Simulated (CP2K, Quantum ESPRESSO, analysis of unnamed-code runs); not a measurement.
# AgCl (Fm-3m):Ag_i (8-fold void), a ladder of methods on one cell (CP2K)

Question: at which Fermi levels does Ag_i (8-fold void) in AgCl (Fm-3m) change its charge, and how much of the answer depends on the basis and the functional? The model is a cell of 64 host atoms with 1 Ag put in.

Method: CP2K Gaussian and plane waves DFT, PBEsol, SR-DZVP basis, GTH potentials; charged supercells in a uniform background, point-charge correction with alignment at far sites; energies and band edges count from a defect-free reference that was run again at each level, in CP2K 2026.2.

## 1. The starting structure

The cell holds 65 atoms: 33 Ag and 32 Cl. Cell: a = 11.091 Å, b = 11.091 Å, c = 11.091 Å, α = 90.0°, β = 90.0°, γ = 90.0°. It derives from AgCl (space group Fm-3m). Nearest the centre at fractional (0.623, 0.624, 0.128): Ag65 at 0.00 Å, Ag51 at 2.35 Å, Cl56 at 2.37 Å, Ag50 at 2.38 Å, Cl54 at 2.39 Å, Cl53 at 2.39 Å, Ag52 at 2.39 Å, Cl55 at 2.40 Å.

Known beforehand: the electronic dielectric constant, 5.53, and the static one, 12.62, from a response run on this crystal (DFPT, PBEsol, Quantum ESPRESSO) at that run's own cell.

The cell's shortest repeat is 11.1 Å.

The lattice is that of the generated start and is not relaxed at this level, so the cell is under some stress. The defect cells started from host positions that belonged to a slightly different cell and were relaxed from there (far atoms can keep part of that offset, which is not corrected); the defect-free reference was therefore run again, with its atoms relaxed in this cell from the symmetric sites after random displacements of about 0.02 Å, and all energies, band edges, site potentials and the largest displacements by state count from it. The distances above are those of the first positions.

## 2. Band edges

Levels are counted from the valence top, which comes from the defect-free supercell, zone centre alone; the energy of the host comes from the defect-free supercell at the defects' own k-points, so that the host's part of the sampling error cancels.

The reference run again (same program, basis, grids and k-point as the defect cells; input and log not shown here) gives a total energy of -45206.885 eV, 0.169 eV below the mismatched cell, a highest filled level at 3.646 eV and a lowest empty one at 4.294 eV on its own zero.

The gap at this level is 0.65 eV.

Test of the sampling: at the zone centre alone the host's energy lies under 1 meV an atom below its value on a dense mesh of the primitive cell, both taken in plane waves, close enough for the relaxations.

## 3. Relaxing each charge state

Each state starts from the atoms near the defect displaced at random, so that no symmetry of the ideal site is imposed. An odd electron count needs spin polarisation, and the total moment is held fixed to keep the state apart from its neighbours in spin. Charge 0 is shown in full.

defect.inp reads:

```
&GLOBAL
  PROJECT defect
  RUN_TYPE GEO_OPT
  PRINT_LEVEL LOW
&END GLOBAL
&FORCE_EVAL
  METHOD QS
  &DFT
    BASIS_SET_FILE_NAME BASIS_MOLOPT
    POTENTIAL_FILE_NAME GTH_POTENTIALS
    UKS T
    MULTIPLICITY 2
    &MGRID
      CUTOFF 500
      REL_CUTOFF 45
      NGRIDS 5
    &END MGRID
    &QS
      METHOD GPW
      EPS_DEFAULT 1.0E-10
      EXTRAPOLATION USE_PREV_P
    &END QS
    &SCF
      SCF_GUESS ATOMIC
      EPS_SCF 1.0E-5
      MAX_SCF 150
      ADDED_MOS 16 16
      CHOLESKY OFF
      EPS_EIGVAL 1.0E-7
      &DIAGONALIZATION ON
        ALGORITHM STANDARD
      &END DIAGONALIZATION
      &MIXING ON
        METHOD BROYDEN_MIXING
        ALPHA 0.2
        BETA 1.5
        NBUFFER 8
      &END MIXING
      &SMEAR ON
        METHOD FERMI_DIRAC
        ELECTRONIC_TEMPERATURE [K] 116.045
        FIXED_MAGNETIC_MOMENT 1
      &END SMEAR
    &END SCF
    &XC
      &XC_FUNCTIONAL
        &GGA_X_PBE_SOL
        &END GGA_X_PBE_SOL
        &GGA_C_PBE_SOL
        &END GGA_C_PBE_SOL
      &END XC_FUNCTIONAL
    &END XC
    &PRINT
      &KPOINTS ON
      &END KPOINTS
      &MULLIKEN ON
        &EACH
          QS_SCF 0
          GEO_OPT 0
          CELL_OPT 0
          MD 0
        &END EACH
        ADD_LAST NUMERIC
      &END MULLIKEN
      &MO ON
        ENERGIES T
        OCCUPATION_NUMBERS T
        &EACH
          QS_SCF 0
          GEO_OPT 0
          CELL_OPT 0
          MD 0
        &END EACH
        ADD_LAST NUMERIC
      &END MO
      &E_DENSITY_CUBE ON
        STRIDE 2 2 2
        &EACH
          QS_SCF 0
          GEO_OPT 0
          CELL_OPT 0
          MD 0
        &END EACH
        ADD_LAST NUMERIC
      &END E_DENSITY_CUBE
      &V_HARTREE_CUBE ON
        STRIDE 2 2 2
        &EACH
          QS_SCF 0
          GEO_OPT 0
          CELL_OPT 0
          MD 0
        &END EACH
        ADD_LAST NUMERIC
      &END V_HARTREE_CUBE
    &END PRINT
  &END DFT
  &SUBSYS
    &CELL
      A 11.0906520000 0.0000000000 0.0000000000
      B 0.0000000000 11.0906520000 0.0000000000
      C 0.0000000000 0.0000000000 11.0906520000
      PERIODIC XYZ
    &END CELL
    &COORD
      Ag  0.0438229375 0.0180297969 0.0290985938
      Ag  0.0640309375 2.7849077969 2.7644475938
      Ag  2.8136699375 0.0472757969 2.7889425938
      Ag  2.7771179375 2.8090207969 0.0430585938
      Cl  0.0602969375 0.0231147969 2.7912705937
      Cl  0.0313919375 2.7469407969 0.0263825938
      Cl  2.8059409375 0.0480647969 0.0312495938
      Cl  2.7975269375 2.7896017969 2.7908785938
      Ag  0.0294409375 0.0237657969 5.5293245938
      Ag  0.0435299375 2.7709917969 8.2638285938
      Ag  2.7900839375 0.0381287969 8.2860275938
      Ag  2.8109629375 2.8041647969 5.5431955938
      Cl  0.0231669375 0.0149027969 8.2662595938
      Cl  0.0711609375 2.7934017969 5.5145805937
      Cl  2.7739929375 0.0348267969 5.5452265937
      Cl  2.7771719375 2.7801687969 8.2878505938
      Ag  0.0214379375 5.5131997969 0.0409815938
      Ag  0.0274909375 8.2835237969 2.8091945938
      Ag  2.7544259375 5.5467687969 2.7846085938
      Ag  2.7731639375 8.3009027969 0.0399725938
      Cl  -0.0055630625 5.5450237969 2.7764905938
      Cl  0.0244009375 8.2965447969 0.0654285937
      Cl  2.7571619375 5.5468537969 0.0603855938
      Cl  2.7984979375 8.3020297969 2.7837065937
      Ag  0.0354139375 5.5172617969 5.5449655937
      Ag  0.0122979375 8.2705737969 8.3052805938
      Ag  2.7705279375 5.5384147969 8.2809665938
      Ag  2.7915599375 8.3012697969 5.5396975937
      Cl  0.0524359375 5.5289597969 8.2995155937
      Cl  0.0307039375 8.2509217969 5.5424305937
      Cl  2.7939339375 5.5609817969 5.5104905938
      Cl  2.7649679375 8.2934457969 8.2894805938
      Ag  5.5391269375 0.0268297969 0.0455345938
      Ag  5.5623519375 2.7819337969 2.7879555938
      Ag  8.3135789375 0.0551277969 2.7623685937
      Ag  8.2733069375 2.7997367969 0.0289195938
      Cl  5.5534249375 0.0344267969 2.7928205938
      Cl  5.5273259375 2.7949757969 0.0479165938
      Cl  8.2738709375 0.0373557969 0.0201745938
      Cl  8.3146649375 2.8002087969 2.7655005937
      Ag  5.5252279375 0.0190527969 5.5376105938
      Ag  5.5451539375 2.7819487969 8.2931535938
      Ag  8.2859159375 0.0399637969 8.2629335938
      Ag  8.3052729375 2.7566427969 5.5266375937
      Cl  5.5503339375 0.0484117969 8.2839775938
      Cl  5.5409199375 2.7655177969 5.5382455938
      Cl  8.2881549375 0.0401547969 5.5159525937
      Cl  8.2997929375 2.8018537969 8.2867165938
      Ag  5.5559975995 5.5683754361 0.0296947251
      Ag  5.4940536787 8.2644815382 2.8304316558
      Ag  8.2682264309 5.5760124228 2.8220989417
      Ag  8.2400631135 8.3211716097 0.0033939849
      Cl  5.4888631616 5.4962433318 2.7752794304
      Cl  5.5156936420 8.2234475334 0.0001863323
      Cl  8.2763243868 5.5176429631 -0.0171826361
      Cl  8.2381740261 8.2563578763 2.7771062880
      Ag  5.5357839375 5.5154487969 5.5327355938
      Ag  5.5128079375 8.2808287969 8.2861835938
      Ag  8.2648859375 5.5389977969 8.2766665938
      Ag  8.2929139375 8.2591487969 5.5258105938
      Cl  5.4905419375 5.5133997969 8.2836165938
      Cl  5.5497819375 8.2777387969 5.5568295937
      Cl  8.2754609375 5.4873137969 5.5452835938
      Cl  8.2662439375 8.2750677969 8.2620795938
      Ag  6.9018240128 6.8786837855 1.4497713979
    &END COORD
    &KIND Ag
      BASIS_SET DZVP-MOLOPT-SR-GTH-q11
      POTENTIAL GTH-PBE-q11
    &END KIND
    &KIND Cl
      BASIS_SET DZVP-MOLOPT-SR-GTH-q7
      POTENTIAL GTH-PBE-q7
    &END KIND
    &PRINT
      &ATOMIC_COORDINATES ON
      &END ATOMIC_COORDINATES
      &CELL ON
      &END CELL
    &END PRINT
  &END SUBSYS
  &PRINT
    &FORCES ON
    &END FORCES
  &END PRINT
&END FORCE_EVAL
&MOTION
  &GEO_OPT
    OPTIMIZER BFGS
    MAX_ITER 80
    MAX_FORCE [eV*angstrom^-1] 0.04
    RMS_FORCE [eV*angstrom^-1] 0.04
    MAX_DR 5.0E-2
    RMS_DR 3.0E-2
  &END GEO_OPT
  &PRINT
    &TRAJECTORY ON
    &END TRAJECTORY
    &CELL ON
    &END CELL
    &FORCES ON
    &END FORCES
    &RESTART OFF
    &END RESTART
    &RESTART_HISTORY OFF
    &END RESTART_HISTORY
  &END PRINT
&END MOTION
```

The run is started by

```console
> OMP_NUM_THREADS=1 cp2k.psmp -i defect.inp -o defect.out
```

Numbers of over 12 decimals in the logs are rounded to 6 here.

Log:

```text
CP2K| version string:                                       CP2K version 2026.2
 CP2K| Input file name                                                defect.inp

[...]
GLOBAL| Basis set file name                                        BASIS_MOLOPT
 GLOBAL| Potential file name                                      GTH_POTENTIALS
[...]
GLOBAL| Project name                                                     defect
 GLOBAL| Run type                                                        GEO_OPT
[...]
GLOBAL| Total number of message passing processes                             1
 GLOBAL| Number of threads for this process                                    1
[...]
CELL| Volume [angstrom^3]:                                          1364.178608
 CELL| Vector a [angstrom]:      11.091     0.000     0.000   |a| =    11.090652
 CELL| Vector b [angstrom]:       0.000    11.091     0.000   |b| =    11.090652
 CELL| Vector c [angstrom]:       0.000     0.000    11.091   |c| =    11.090652
 CELL| Angle (b,c), alpha [degree]:                                    90.000000
 CELL| Angle (a,c), beta  [degree]:                                    90.000000
 CELL| Angle (a,b), gamma [degree]:                                    90.000000
 CELL| Numerically orthorhombic:                                             YES
 CELL| Periodicity                                                           XYZ

[...]
TOTAL NUMBERS AND MAXIMUM NUMBERS

  Total number of            - Atomic kinds:                                   2
                             - Atoms:                                         65
                             - Shell sets:                                    65
                             - Shells:                                       391
                             - Primitive Cartesian functions:                293
                             - Cartesian basis functions:                   1438
                             - Spherical basis functions:                   1241

  Maximum angular momentum of- Orbital basis functions:                        3
                             - Local part of the GTH pseudopotential:          0
                             - Non-local part of the GTH pseudopotential:      4

 MODULE QUICKSTEP: ATOMIC COORDINATES IN ANGSTROM

   Atom Kind Element         X             Y             Z       Z(eff)     Mass
[... as in the input ...]

 SCF PARAMETERS         Density guess:                                    ATOMIC
                        --------------------------------------------------------
                        max_scf:                                             150
                        max_scf_history:                                       0
                        max_diis:                                              4
                        --------------------------------------------------------
                        eps_scf:                                        1.00E-05
                        eps_scf_history:                                0.00E+00
                        eps_diis:                                       1.00E-01
                        eps_eigval:                                     1.00E-07
                        --------------------------------------------------------
                        level_shift [a.u.]:                             0.000000
                        added MOs                                        16   16
                        --------------------------------------------------------
                        Mixing method:                            BROYDEN_MIXING
                                                charge density mixing in g-space
                        --------------------------------------------------------
                        Smear method:                                FERMI_DIRAC
                        Electronic temperature [K]:                        116.0
                        Electronic temperature [a.u.]:                  3.67E-04
                        Accuracy threshold:                             1.00E-10
                        Fixed magnetic moment set to:                        1.0
                        --------------------------------------------------------
                        No outer SCF

 BFGS| Use rational function optimization for step estimation:                NO
 BFGS| Use model Hessian for initial guess:                                  YES
 BFGS| Restart Hessian:                                                       NO
 BFGS| Trust radius:                                                       0.472

[...]
***                     STARTING GEOMETRY OPTIMIZATION                      ***
 ***                                   BFGS                                  ***
[...]
Extrapolation method: initial_guess

 Spin 1

 Number of electrons:                                                        294
 Number of occupied orbitals:                                                294
 Number of molecular orbitals:                                               310

 Spin 2

 Number of electrons:                                                        293
 Number of occupied orbitals:                                                293
[...]
OPT| **************************************************************************

[...]
***                    GEOMETRY OPTIMIZATION COMPLETED                      ***
[...]
write_final_structure: Optimization converged, writing XYZ file gladly:
  defect-FINAL-1_6.xyz

 write_final_structure: Optimization converged, writing CIF file gladly:
  defect-FINAL-1_6.cif

 write_final_structure: Done!

                    Reevaluating energy at the minimum

 Extrapolation method: previous_p

 Spin 1

 Number of electrons:                                                        294
 Number of occupied orbitals:                                                294
 Number of molecular orbitals:                                               310

 Spin 2

 Number of electrons:                                                        293
 Number of occupied orbitals:                                                293
 Number of molecular orbitals:                                               309

 Number of orbital functions:                                               1241
 Number of independent orbital functions:                                   1241

 SCF WAVEFUNCTION OPTIMIZATION

  Step     Update method    Convergence         Total energy    Change
  ------------------------------------------------------------------------------
     1 Broy./Diag. 0.20E+00     0.00001036     -1698.2561410859 -1.70E+03
     2 Broy./Diag. 0.20E+00     0.00000156     -1698.2561479652 -6.88E-06

  *** SCF run converged in     2 steps ***

  Electronic density on regular grids:       -586.9999999976        0.0000000024
  Core density on regular grids:              586.9999999288       -0.0000000712
  Total charge density on r-space grids:       -0.0000000687
  Total charge density g-space grids:          -0.0000000687

  Overlap energy of the core charge distribution:               4.7092e-09
  Self energy of the core charge distribution:              -3054.988821
  Core Hamiltonian energy:                                    921.375645
  Hartree energy:                                             716.919082
  Exchange-correlation energy:                               -281.562054
  Electronic entropic energy:                                  -1.4e-13
  Fermi energy:                                                 0.179283

  Total energy:                                             -1698.256148
  Total energy (extrapolated to T->0):                      -1698.256148

 MO| ALPHA EIGENVALUES AND OCCUPATION NUMBERS
 MO|
 MO|  Index      Eigenvalue [a.u.]        Eigenvalue [eV]             Occupation
 [... lower levels ...]
 MO|    285               0.137736               3.747988               1.000000
 MO|    286               0.139365               3.792325               1.000000
 MO|    287               0.139483               3.795520               1.000000
 MO|    288               0.139693               3.801252               1.000000
 MO|    289               0.139737               3.802435               1.000000
 MO|    290               0.139850               3.805507               1.000000
 MO|    291               0.139984               3.809169               1.000000
 MO|    292               0.140046               3.810843               1.000000
 MO|    293               0.140084               3.811887               1.000000
 MO|    294               0.158409               4.310533               1.000000
[...]
MO| Sum:                                                             294.000000
 MO| E(Fermi):            0.208364 a.u.          5.669865 eV
 MO| Band gap:            0.061658 a.u.          1.677793 eV

 MO| BETA EIGENVALUES AND OCCUPATION NUMBERS
 MO|
 MO|  Index      Eigenvalue [a.u.]        Eigenvalue [eV]             Occupation
 [... lower levels ...]
[...]
MO|    305               0.285587               7.771216               0.000000
 MO|    306               0.286028               7.783215               0.000000
 MO|    307               0.286528               7.796821               0.000000
 MO|    308               0.290711               7.910645               0.000000
 MO|    309               0.291261               7.925623               0.000000
 MO| Sum:                                                             293.000000
 MO| E(Fermi):            0.150202 a.u.          4.087195 eV

  Integrated spin density:                                          1.0000000000
  Integrated absolute spin density:                                 1.0846717228

 The sum of alpha and beta density is written in Cube    file format to the file:

 defect-ELECTRON_DENSITY-1_6.cube

 The spin density is written in Cube    file format to the file:

 defect-SPIN_DENSITY-1_6.cube

 !-----------------------------------------------------------------------------!
                     Mulliken Population Analysis

 #  Atom  Element  Kind  Atomic population (alpha,beta) Net charge  Spin moment
       1     Ag       1         5.401001     5.366534     0.232465     0.034467
       2     Ag       1         5.399720     5.365502     0.234778     0.034219
       3     Ag       1         5.401111     5.366782     0.232107     0.034329
       4     Ag       1         5.401436     5.366741     0.231823     0.034694
       5     Cl       2         3.614440     3.620307    -0.234747    -0.005868
       6     Cl       2         3.614175     3.620133    -0.234308    -0.005958
       7     Cl       2         3.614086     3.619953    -0.234039    -0.005867
       8     Cl       2         3.613983     3.620021    -0.234004    -0.006038
       9     Ag       1         5.401686     5.368495     0.229819     0.033191
      10     Ag       1         5.402836     5.370118     0.227046     0.032718
[...]
61     Cl       2         3.612090     3.617582    -0.229672    -0.005492
      62     Cl       2         3.611825     3.617398    -0.229222    -0.005573
      63     Cl       2         3.611347     3.616952    -0.228299    -0.005605
      64     Cl       2         3.611932     3.617387    -0.229318    -0.005455
      65     Ag       1         5.483112     5.435980     0.080908     0.047132
 # Total charge and spin      294.000000   293.000000     0.000000     1.000000

 !-----------------------------------------------------------------------------!

 ENERGY| Total FORCE_EVAL ( QS ) energy [hartree]          -1698.256148
```

Elapsed: 37 min, on 1 thread of Arm Neoverse V2, shared host; peak memory 4 GiB.

The steps and moves of this run count from the displaced start.

Step by step:

```
step  energy less that of the first step (eV)
   0                                   0.0000
   1                                  -2.5910
   2                                  -2.9056
   3                                  -3.0296
   4                                  -3.0508
   5                                  -3.0626
   6                                  -3.0691
```

The atoms that moved most (Å):

```
atom      dx      dy      dz  length
Ag49  -0.271  -0.251  -0.277   0.462
Ag52   0.280   0.240  -0.251   0.446
Ag51   0.278  -0.246   0.222   0.433
Ag50  -0.191   0.278   0.204   0.394
Cl56   0.161   0.161   0.102   0.250
Cl54  -0.082   0.164  -0.114   0.215
Cl55   0.134  -0.059  -0.098   0.176
Cl53  -0.053  -0.062   0.091   0.122
```

Neighbours of Ag65 at the end:

```
atom  distance (Å)
Cl53         2.567
Cl55         2.573
Cl56         2.576
Cl54         2.576
Ag51         2.810
Ag52         2.817
Ag49         2.817
Ag50         2.820
```

(Part 1 of 3 ends here.)

[Logs are printed without paths, hosts, clocks, repeated set-up lines and the standing remarks that a program may print on its own settings, such as how far it seeks lower states.]

[Hosts, paths, dates, database ids (printed as entryN), source tags and the programs' standing remarks are cut or masked in the printed files.]

[For some hosts the program warned that the k-mesh of the response run may be too coarse for force constants and the static dielectric constant; such warnings are not shown here.]

[Charge tables in the logs are Mulliken or Hirshfeld populations, whose sizes and signs can differ; where basis functions stand at a vacancy, SIESTA counts their charge against the missing atom's valence.]

[In relaxation paths of CP2K, step 0 can be the structure after the first move, since the trajectory file begins there, and the last row can be the final structure solved once more.]

[This study's Quantum ESPRESSO runs used version 7.5.]
